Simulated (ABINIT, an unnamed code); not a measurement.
## BaZrO3 (Pm-3m): response to strain, field and displacements

Wanted: the second derivatives of the energy of BaZrO3 (Pm-3m) by strain, field and displacement.

Method: DFT LDA, scalar-relativistic, plane waves, PseudoDojo norm-conserving pseudopotentials, in ABINIT 10.8.3.

**What experiment says.**

“Excitation-Dependent Photoluminescence of BaZrO3:Eu3+ Crystals” (2022, pmc:9457899) reports for BaZrO3, cubic perovskite, by XRD Rietveld refinement (undoped submicron crystals from molten salt synthesis): lattice constant a (a, undoped) 4.1947 ± 0.0002 Å [submicron molten-salt powder; measurement temperature not stated].

“Broadband dielectric spectroscopy of Ba(Zr,Ti)O3: dynamics of relaxors and diffuse ferroelectrics” (2013, arxiv:1312.3131) quotes from earlier work for BaZrO3, cubic perovskite (ceramic, earlier study, 300 K): static dielectric constant (static permittivity) about 36 [polycrystalline ceramic; value quoted from the authors' earlier paper].

## Step 1: Starting point

Symmetry: Pm-3m, No. 221, cubic system. Conventional cell: a = 4.155 Å, b = 4.155 Å, c = 4.155 Å, α = 90.00°, β = 90.00°, γ = 90.00°. Nearest to Ba lie 12 O at 2.94 Å. Nearest to Zr lie 6 O at 2.08 Å. O has 2 Zr at 2.08 Å and 4 Ba at 2.94 Å nearest. Farther neighbours and most contacts between anions are not listed.

Structure file:

```cif
data_structure
_symmetry_space_group_name_H-M 'Pm-3m'
_symmetry_Int_Tables_number 221
_cell_length_a 4.1552
_cell_length_b 4.1552
_cell_length_c 4.1552
_cell_angle_alpha 90.000
_cell_angle_beta 90.000
_cell_angle_gamma 90.000
_cell_volume 71.74
loop_
_atom_site_label
_atom_site_type_symbol
_atom_site_symmetry_multiplicity
_atom_site_Wyckoff_symbol
_atom_site_fract_x
_atom_site_fract_y
_atom_site_fract_z
_atom_site_occupancy
Ba1 Ba 1 a 0.00000 0.00000 0.00000 1
Zr1 Zr 1 b 0.50000 0.50000 0.50000 1
O1 O 3 c 0.50000 0.50000 0.00000 1
```

## Step 2: A first look

A first run with smearing and empty bands tells whether the crystal has a gap, which decides between fixed occupations and smearing later on.

probe.abi

```
# ground state
tolvrs 1.0d-08
prtden 1
prtwf 1

# basis, mesh and filling
ecut 44.0
ecutsm 3.0
ngkpt 4 4 4
nshiftk 1
shiftk 0.0 0.0 0.0
istwfk *1
occopt 7
tsmear 0.005
nband 29
nstep 100
diemac 9.0
prtebands 0
prtgsr 0
useylm 1

# cell and atoms
acell 3*1.0 Angstrom
rprim 
    4.1552 0.0 0.0
    0.0 4.1552 0.0
    0.0 0.0 4.1552
ntypat 3
znucl 56 40 8
natom 5
typat 1 2 3 3 3
xred 
    0.0 0.0 0.0
    0.5 0.5 0.5
    0.5 0.5 0.0
    0.5 0.0 0.5
    0.0 0.5 0.5
pp_dirpath "./pseudo"
pseudos "Ba.upf, Zr.upf, O.upf"
```

Started as:

```sh
OMP_NUM_THREADS=1 mpirun -n 10 abinit probe.abi > probe.log
```

Numbers of over 12 decimals in the logs are rounded to 6 here.

probe.abo, the main output file:

```text
[banners, grids, parts of the stress and lines that vanish by symmetry left out]
- input  file    -> probe.abi
- output file    -> probe.abo
- root for input  files -> probei
[...]
Symmetries : space group Pm -3 m (#221); Bravais cP (primitive cubic)
[...]
mpw =        6816          nfft =      110592          nkpt =          10
[...]
== DATASET  1 ==================================================================
[...]
cutoff_energies: {ecut:  44.0, pawecutdg:  -1.0, }
[...]
ETOT  1  -128.26049170259    -1.283E+02 6.667E-02 1.729E+03
 ETOT  2  -127.20392919573     1.057E+00 5.782E-02 5.127E+03
 ETOT  3  -128.73850416806    -1.535E+00 1.867E-02 9.302E+01
 ETOT  4  -128.76090841652    -2.240E-02 9.479E-03 1.423E+01
 ETOT  5  -128.76279241474    -1.884E-03 1.401E-03 2.677E+00
[...]
ETOT  9  -128.76349807045    -5.162E-09 2.302E-03 4.692E-07
 ETOT 10  -128.76349807057    -1.154E-10 6.621E-04 2.811E-09
 At SCF step   10       vres2   =  2.81E-09 < tolvrs=  1.00E-08 =>converged.
[...]
sigma(1 1)=  2.24627680E-05  sigma(3 2)=  0.00000000E+00
  sigma(2 2)=  2.24627680E-05  sigma(3 1)=  0.00000000E+00
  sigma(3 3)=  2.24627680E-05  sigma(2 1)=  0.00000000E+00
[...]
convergence: {deltae: -1.154E-10, res2:  2.811E-09, residm:  6.621E-04, diffor: null, }
etotal    :  -1.28763498E+02
[...]
sigma(1 1)=  2.24627680E-05  sigma(3 2)=  0.00000000E+00
  sigma(2 2)=  2.24627680E-05  sigma(3 1)=  0.00000000E+00
  sigma(3 3)=  2.24627680E-05  sigma(2 1)=  0.00000000E+00
[...]
- sigma(1 1)=  6.60877452E-01  sigma(3 2)=  0.00000000E+00
- sigma(2 2)=  6.60877452E-01  sigma(3 1)=  0.00000000E+00
- sigma(3 3)=  6.60877452E-01  sigma(2 1)=  0.00000000E+00
[...]
fcart     -0.0000000000E+00 -0.0000000000E+00 -0.0000000000E+00
           strten      2.2462768036E-05  2.2462768036E-05  2.2462768036E-05
================================================================================

[key lines of the parts left out:]
pressure_GPa:  -6.6088E-01
```

The job ended after 9 s (10 MPI ranks of Arm Neoverse V2, shared host).

Numbers from this step:

```yaml
volume_per_atom: 14.35 Å³
pressure: -0.6609 GPa
gap_on_the_k_mesh: 3.159 eV
```

A gap of 3.2 eV opens on this mesh, so the crystal is taken as an insulator.

## Step 3: Rough relaxation

The typed start is rough, so a first relaxation with smearing and loose thresholds takes it towards rest cheaply.

prerelax.abi

```
# relaxation
ionmov 2
optcell 2
dilatmx 1.15
chkdilatmx 0
ntime 40
tolmxf 3.0d-04
tolvrs 1.0d-10
prtwf 0
prtden 0
chksymtnons 0

# basis, mesh and filling
ecut 35.2
ecutsm 3.0
ngkpt 4 4 4
nshiftk 1
shiftk 0.0 0.0 0.0
istwfk *1
occopt 7
tsmear 0.005
nband 29
nstep 100
diemac 9.0
prtebands 0
prtgsr 0
useylm 1

# cell and atoms
acell 3*1.0 Angstrom
rprim 
    4.1552 0.0 0.0
    0.0 4.1552 0.0
    0.0 0.0 4.1552
ntypat 3
znucl 56 40 8
natom 5
typat 1 2 3 3 3
xred 
    0.0 0.0 0.0
    0.5 0.5 0.5
    0.5 0.5 0.0
    0.5 0.0 0.5
    0.0 0.5 0.5
pp_dirpath "./pseudo"
pseudos "Ba.upf, Zr.upf, O.upf"
```

Started as:

```sh
OMP_NUM_THREADS=1 mpirun -n 10 abinit prerelax.abi > prerelax.log
```

prerelax.abo, the main output file:

```text
[banners, grids, parts of the stress and lines that vanish by symmetry left out]
- input  file    -> prerelax.abi
- output file    -> prerelax.abo
- root for input  files -> prerelaxi
[...]
Symmetries : space group Pm -3 m (#221); Bravais cP (primitive cubic)
[...]
mpw =        7400          nfft =      125000          nkpt =          10
[...]
== DATASET  1 ==================================================================
[...]
cutoff_energies: {ecut:  35.2, pawecutdg:  -1.0, }
[...]
ETOT  1  -128.27813178720    -1.283E+02 7.725E-02 1.941E+03
 ETOT  2  -127.22956745056     1.049E+00 5.447E-02 5.688E+03
 ETOT  3  -128.73612552829    -1.507E+00 1.060E-02 1.103E+02
 ETOT  4  -128.75798567077    -2.186E-02 9.998E-04 1.530E+01
 ETOT  5  -128.75977384058    -1.788E-03 3.065E-03 2.798E+00
[...]
At SCF step   11       vres2   =  7.09E-12 < tolvrs=  1.00E-10 =>converged.
[...]
ETOT  8  -128.76046338747     1.336E-12 2.361E-06 6.831E-12
 At SCF step    8       vres2   =  6.83E-12 < tolvrs=  1.00E-10 =>converged.
[...]
sigma(1 1)= -4.34088151E-08  sigma(3 2)=  0.00000000E+00
  sigma(2 2)= -4.34088151E-08  sigma(3 1)=  0.00000000E+00
  sigma(3 3)= -4.34088151E-08  sigma(2 1)=  0.00000000E+00
[...]
convergence: {deltae:  1.336E-12, res2:  6.831E-12, residm:  2.361E-06, diffor: null, }
etotal    :  -1.28760463E+02
[...]
At Broyd/MD step   3, gradients are converged :
[...]
sigma(1 1)= -4.34088151E-08  sigma(3 2)=  0.00000000E+00
  sigma(2 2)= -4.34088151E-08  sigma(3 1)=  0.00000000E+00
  sigma(3 3)= -4.34088151E-08  sigma(2 1)=  0.00000000E+00
[...]
- sigma(1 1)= -1.27713143E-03  sigma(3 2)=  0.00000000E+00
- sigma(2 2)= -1.27713143E-03  sigma(3 1)=  0.00000000E+00
- sigma(3 3)= -1.27713143E-03  sigma(2 1)=  0.00000000E+00
[...]
fcart     -0.0000000000E+00 -0.0000000000E+00 -0.0000000000E+00
           strten     -4.3408815088E-08 -4.3408815100E-08 -4.3408815095E-08
================================================================================

[key lines of the parts left out:]
pressure_GPa:   1.2771E-03
Total energy (etotal) [Ha]= -1.28760463387474E+02
```

Wall time 23 s (10 MPI ranks).

Step by step:

| step | energy less that of the first step (eV) | largest force (eV/Å) | volume (Å³) |
| --- | --- | --- | --- |
| 1 | 0.0000 | 0.0000 | 71.74 |
| 2 | -0.0004 | 0.0000 | 71.60 |
| 3 | -0.0005 | 0.0000 | 71.48 |

| conventional cell, symmetrised | before | after | change |
| --- | --- | --- | --- |
| a (Å) | 4.155 | 4.150 | -0.1 % |
| b (Å) | 4.155 | 4.150 | -0.1 % |
| c (Å) | 4.155 | 4.150 | -0.1 % |
| volume (Å³/atom) | 14.35 | 14.30 | -0.4 % |

This step gave:

- volume per atom: 14.30 Å³
- pressure: 0.001277 GPa
- gap on the k-mesh: 3.167 eV

The volume changes by -0.4 % in this run and stands -0.4 % from the first cell.

## Step 4: Relaxing the cell and atoms

The harmonic expansion needs vanishing forces, and a free crystal bears no stress, so cell and atoms are brought to rest. Stress is more sensitive to the basis than forces are: the last 3 Ha under the cutoff are smoothed with ecutsm.

relax.abi

```
# relaxation
ionmov 2
optcell 2
dilatmx 1.08
ntime 40
tolmxf 1.0d-05
tolvrs 1.0d-14
prtwf 0
prtden 0
chksymtnons 0

# basis, mesh and filling
ecut 44.0
ecutsm 3.0
ngkpt 6 6 6
nshiftk 1
shiftk 0.0 0.0 0.0
istwfk *1
occopt 1
nband 20
nstep 100
diemac 9.0
prtebands 0
prtgsr 0
useylm 1

# cell and atoms
acell 3*1.0 Angstrom
rprim 
    4.150061586 0.0 0.0
    0.0 4.150061586 0.0
    0.0 0.0 4.150061586
ntypat 3
znucl 56 40 8
natom 5
typat 1 2 3 3 3
xred 
    0.0 0.0 0.0
    0.5 0.5 0.5
    0.5 0.5 0.0
    0.5 0.0 0.5
    0.0 0.5 0.5
pp_dirpath "./pseudo"
pseudos "Ba.upf, Zr.upf, O.upf"
```

Started as:

```sh
OMP_NUM_THREADS=1 mpirun -n 16 abinit relax.abi > relax.log
```

relax.abo, the main output file:

```text
[banners, grids, parts of the stress and lines that vanish by symmetry left out]
- input  file    -> relax.abi
- output file    -> relax.abo
- root for input  files -> relaxi
[...]
Symmetries : space group Pm -3 m (#221); Bravais cP (primitive cubic)
[...]
mpw =        8490          nfft =      157464          nkpt =          20
[...]
== DATASET  1 ==================================================================
[...]
-    --> not optimal distribution: autoparal keyword recommended in input file <--
[...]
cutoff_energies: {ecut:  44.0, pawecutdg:  -1.0, }
[...]
ETOT  1  -128.31655498470    -1.283E+02 2.047E-01 1.228E+03
 ETOT  2  -128.50760102877    -1.910E-01 2.067E-02 1.143E+03
 ETOT  3  -128.73142755134    -2.238E-01 8.415E-03 1.841E+02
 ETOT  4  -128.75721363364    -2.579E-02 4.585E-04 3.996E+01
 ETOT  5  -128.76321495447    -6.001E-03 6.498E-05 4.095E+00
[...]
At SCF step   16       vres2   =  2.70E-15 < tolvrs=  1.00E-14 =>converged.
[...]
sigma(1 1)=  1.56258124E-06  sigma(3 2)=  0.00000000E+00
  sigma(2 2)=  1.56258124E-06  sigma(3 1)=  0.00000000E+00
  sigma(3 3)=  1.56258124E-06  sigma(2 1)=  0.00000000E+00
[...]
convergence: {deltae:  8.072E-12, res2:  2.700E-15, residm:  1.114E-15, diffor: null, }
etotal    :  -1.28763901E+02
[...]
ETOT  1  -128.76390077272    -1.288E+02 3.275E-10 8.330E-03
[...]
At SCF step   12       vres2   =  8.77E-16 < tolvrs=  1.00E-14 =>converged.
[...]
sigma(1 1)=  7.26976898E-07  sigma(3 2)=  0.00000000E+00
  sigma(2 2)=  7.26976898E-07  sigma(3 1)=  0.00000000E+00
  sigma(3 3)=  7.26976898E-07  sigma(2 1)=  0.00000000E+00
[...]
convergence: {deltae:  4.121E-12, res2:  8.771E-16, residm:  1.173E-19, diffor: null, }
etotal    :  -1.28763901E+02
[...]
ETOT  1  -128.76390097109    -1.288E+02 7.319E-10 6.303E-03
[...]
ETOT 11  -128.76390152011    -2.359E-12 1.978E-19 2.016E-14
 ETOT 12  -128.76390152011     6.111E-12 1.052E-19 7.533E-16
 At SCF step   12       vres2   =  7.53E-16 < tolvrs=  1.00E-14 =>converged.
[...]
sigma(1 1)= -2.53432043E-10  sigma(3 2)=  0.00000000E+00
  sigma(2 2)= -2.53432058E-10  sigma(3 1)=  0.00000000E+00
  sigma(3 3)= -2.53432062E-10  sigma(2 1)=  0.00000000E+00
[...]
convergence: {deltae:  6.111E-12, res2:  7.533E-16, residm:  1.052E-19, diffor: null, }
etotal    :  -1.28763902E+02
[...]
At Broyd/MD step   3, gradients are converged :
[...]
sigma(1 1)= -2.53432043E-10  sigma(3 2)=  0.00000000E+00
  sigma(2 2)= -2.53432058E-10  sigma(3 1)=  0.00000000E+00
  sigma(3 3)= -2.53432062E-10  sigma(2 1)=  0.00000000E+00
[...]
- sigma(1 1)= -7.45622812E-06  sigma(3 2)=  0.00000000E+00
- sigma(2 2)= -7.45622858E-06  sigma(3 1)=  0.00000000E+00
- sigma(3 3)= -7.45622868E-06  sigma(2 1)=  0.00000000E+00
[...]
fcart     -0.0000000000E+00 -0.0000000000E+00 -0.0000000000E+00
           strten     -2.5343204271E-10 -2.5343205833E-10 -2.5343206179E-10
================================================================================

[key lines of the parts left out:]
pressure_GPa:   7.4562E-06
Total energy (etotal) [Ha]= -1.28763901520108E+02
```

Wall time 47 s (16 MPI ranks).

Little changed from the start: no atom moved by 0.005 Å and no cell edge by 0.1 %.

Numbers from this step:

| Property | Result |
| --- | --- |
| volume per atom | 14.29 Å³ |
| pressure | 7.46e-6 GPa |

The volume changes by -0.0 % in this run and stands -0.4 % from the first cell.

## Step 5: Ground state

First-order wavefunctions inherit every error of the ground state, hence the very tight tolvrs. The mesh is shifted off Γ, since shifted meshes converge sums over the zone faster. ecutsm smooths the kinetic energy at the cutoff, which the strain response needs since the basis changes with the cell.

gs.abi

```
# ground state
tolvrs 1.0d-16
prtden 1
prtwf 1

# basis, mesh and filling
ecut 44.0
ecutsm 3.0
ngkpt 6 6 6
nshiftk 1
shiftk 0.5 0.5 0.5
istwfk *1
occopt 1
nband 20
nstep 100
diemac 9.0
prtebands 0
prtgsr 0
useylm 1

# cell and atoms
acell 3*1.0 Angstrom
rprim 
    4.149697835 0.0 0.0
    0.0 4.149697835 0.0
    0.0 0.0 4.149697835
ntypat 3
znucl 56 40 8
natom 5
typat 1 2 3 3 3
xred 
    0.0 0.0 0.0
    0.5 0.5 0.5
    0.5 0.5 0.0
    0.5 0.0 0.5
    0.0 0.5 0.5
pp_dirpath "./pseudo"
pseudos "Ba.upf, Zr.upf, O.upf"
```

Started as:

```sh
OMP_NUM_THREADS=1 mpirun -n 16 abinit gs.abi > gs.log
```

gs.abo, the main output file:

```text
[banners, grids, parts of the stress and lines that vanish by symmetry left out]
- input  file    -> gs.abi
- output file    -> gs.abo
- root for input  files -> gsi
[...]
Symmetries : space group Pm -3 m (#221); Bravais cP (primitive cubic)
[...]
mpw =        6760          nfft =      110592          nkpt =          10
[...]
== DATASET  1 ==================================================================
[...]
-    --> not optimal distribution: autoparal keyword recommended in input file <--
[...]
cutoff_energies: {ecut:  44.0, pawecutdg:  -1.0, }
[...]
ETOT  1  -128.28565055534    -1.283E+02 1.916E-01 7.730E+02
 ETOT  2  -128.56833436036    -2.827E-01 3.611E-03 6.030E+02
 ETOT  3  -128.73090878405    -1.626E-01 2.116E-03 1.335E+02
 ETOT  4  -128.74984074993    -1.893E-02 4.606E-04 5.923E+01
 ETOT  5  -128.76355420627    -1.371E-02 9.843E-05 1.561E+00
[...]
ETOT 18  -128.76392320735    -5.684E-14 4.137E-19 1.138E-15
 ETOT 19  -128.76392320735    -1.990E-13 3.112E-20 1.191E-17
 At SCF step   19       vres2   =  1.19E-17 < tolvrs=  1.00E-16 =>converged.
[...]
sigma(1 1)=  5.02939985E-08  sigma(3 2)=  0.00000000E+00
  sigma(2 2)=  5.02939985E-08  sigma(3 1)=  0.00000000E+00
  sigma(3 3)=  5.02939985E-08  sigma(2 1)=  0.00000000E+00
[...]
convergence: {deltae: -1.990E-13, res2:  1.191E-17, residm:  3.112E-20, diffor: null, }
etotal    :  -1.28763923E+02
[...]
sigma(1 1)=  5.02939985E-08  sigma(3 2)=  0.00000000E+00
  sigma(2 2)=  5.02939985E-08  sigma(3 1)=  0.00000000E+00
  sigma(3 3)=  5.02939985E-08  sigma(2 1)=  0.00000000E+00
[...]
- sigma(1 1)=  1.47970052E-03  sigma(3 2)=  0.00000000E+00
- sigma(2 2)=  1.47970052E-03  sigma(3 1)=  0.00000000E+00
- sigma(3 3)=  1.47970052E-03  sigma(2 1)=  0.00000000E+00
[...]
fcart     -0.0000000000E+00 -0.0000000000E+00 -0.0000000000E+00
           strten      5.0293998508E-08  5.0293998504E-08  5.0293998508E-08
================================================================================

[key lines of the parts left out:]
pressure_GPa:  -1.4797E-03
```

Wall time 9.8 s (16 MPI ranks); 2.6 min of CPU time.

Numbers from this step:

```yaml
pressure: -0.001480 GPa
```

The cell stands at -0.0015 GPa, close enough for phonons.

## Step 6: The gap at rest

Empty bands on the ground state's density check that the gap assumed so far is there in this cell.

gap.abi

```
# empty bands on the ground state's density
iscf -2
getden_filepath "gso_DEN"
tolwfr 1.0d-12
nbdbuf 2
prtwf 0

# basis, mesh and filling
ecut 44.0
ecutsm 3.0
ngkpt 6 6 6
nshiftk 1
shiftk 0.0 0.0 0.0
istwfk *1
occopt 1
nband 24
nstep 100
diemac 9.0
prtebands 0
prtgsr 0
useylm 1

# cell and atoms
acell 3*1.0 Angstrom
rprim 
    4.149697835 0.0 0.0
    0.0 4.149697835 0.0
    0.0 0.0 4.149697835
ntypat 3
znucl 56 40 8
natom 5
typat 1 2 3 3 3
xred 
    0.0 0.0 0.0
    0.5 0.5 0.5
    0.5 0.5 0.0
    0.5 0.0 0.5
    0.0 0.5 0.5
pp_dirpath "./pseudo"
pseudos "Ba.upf, Zr.upf, O.upf"
```

Started as:

```sh
OMP_NUM_THREADS=1 mpirun -n 16 abinit gap.abi > gap.log
```

gap.abo, the main output file:

```text
[banners, grids, parts of the stress and lines that vanish by symmetry left out]
- input  file    -> gap.abi
- output file    -> gap.abo
- root for input  files -> gapi
[...]
Symmetries : space group Pm -3 m (#221); Bravais cP (primitive cubic)
[...]
mpw =        6776          nfft =      110592          nkpt =          20
[...]
== DATASET  1 ==================================================================
[...]
-    --> not optimal distribution: autoparal keyword recommended in input file <--
[...]
cutoff_energies: {ecut:  44.0, pawecutdg:  -1.0, }
[...]
-outvars: echo values of variables after computation
            acell      1.8897261259E+00  1.8897261259E+00  1.8897261259E+00 Bohr
================================================================================
```

Run time: 11 s. Hardware: 16 MPI ranks.

Read from the output:

```
gap on the k-mesh : 3.173 eV
```

In this cell the gap on the mesh is 3.2 eV, indirect (smallest direct 3.3 eV), so fixed occupations hold.

(Part 1 of 3 ends here.)

[Host names and launcher messages were left out of these logs when they were recorded.]

[Logs are printed without paths, hosts, clocks, repeated set-up lines and the standing remarks that a program may print on its own settings, such as how far it seeks lower states.]

[Hosts, paths, dates, database ids (printed as entryN), source tags and the programs' standing remarks are cut or masked in the printed files.]
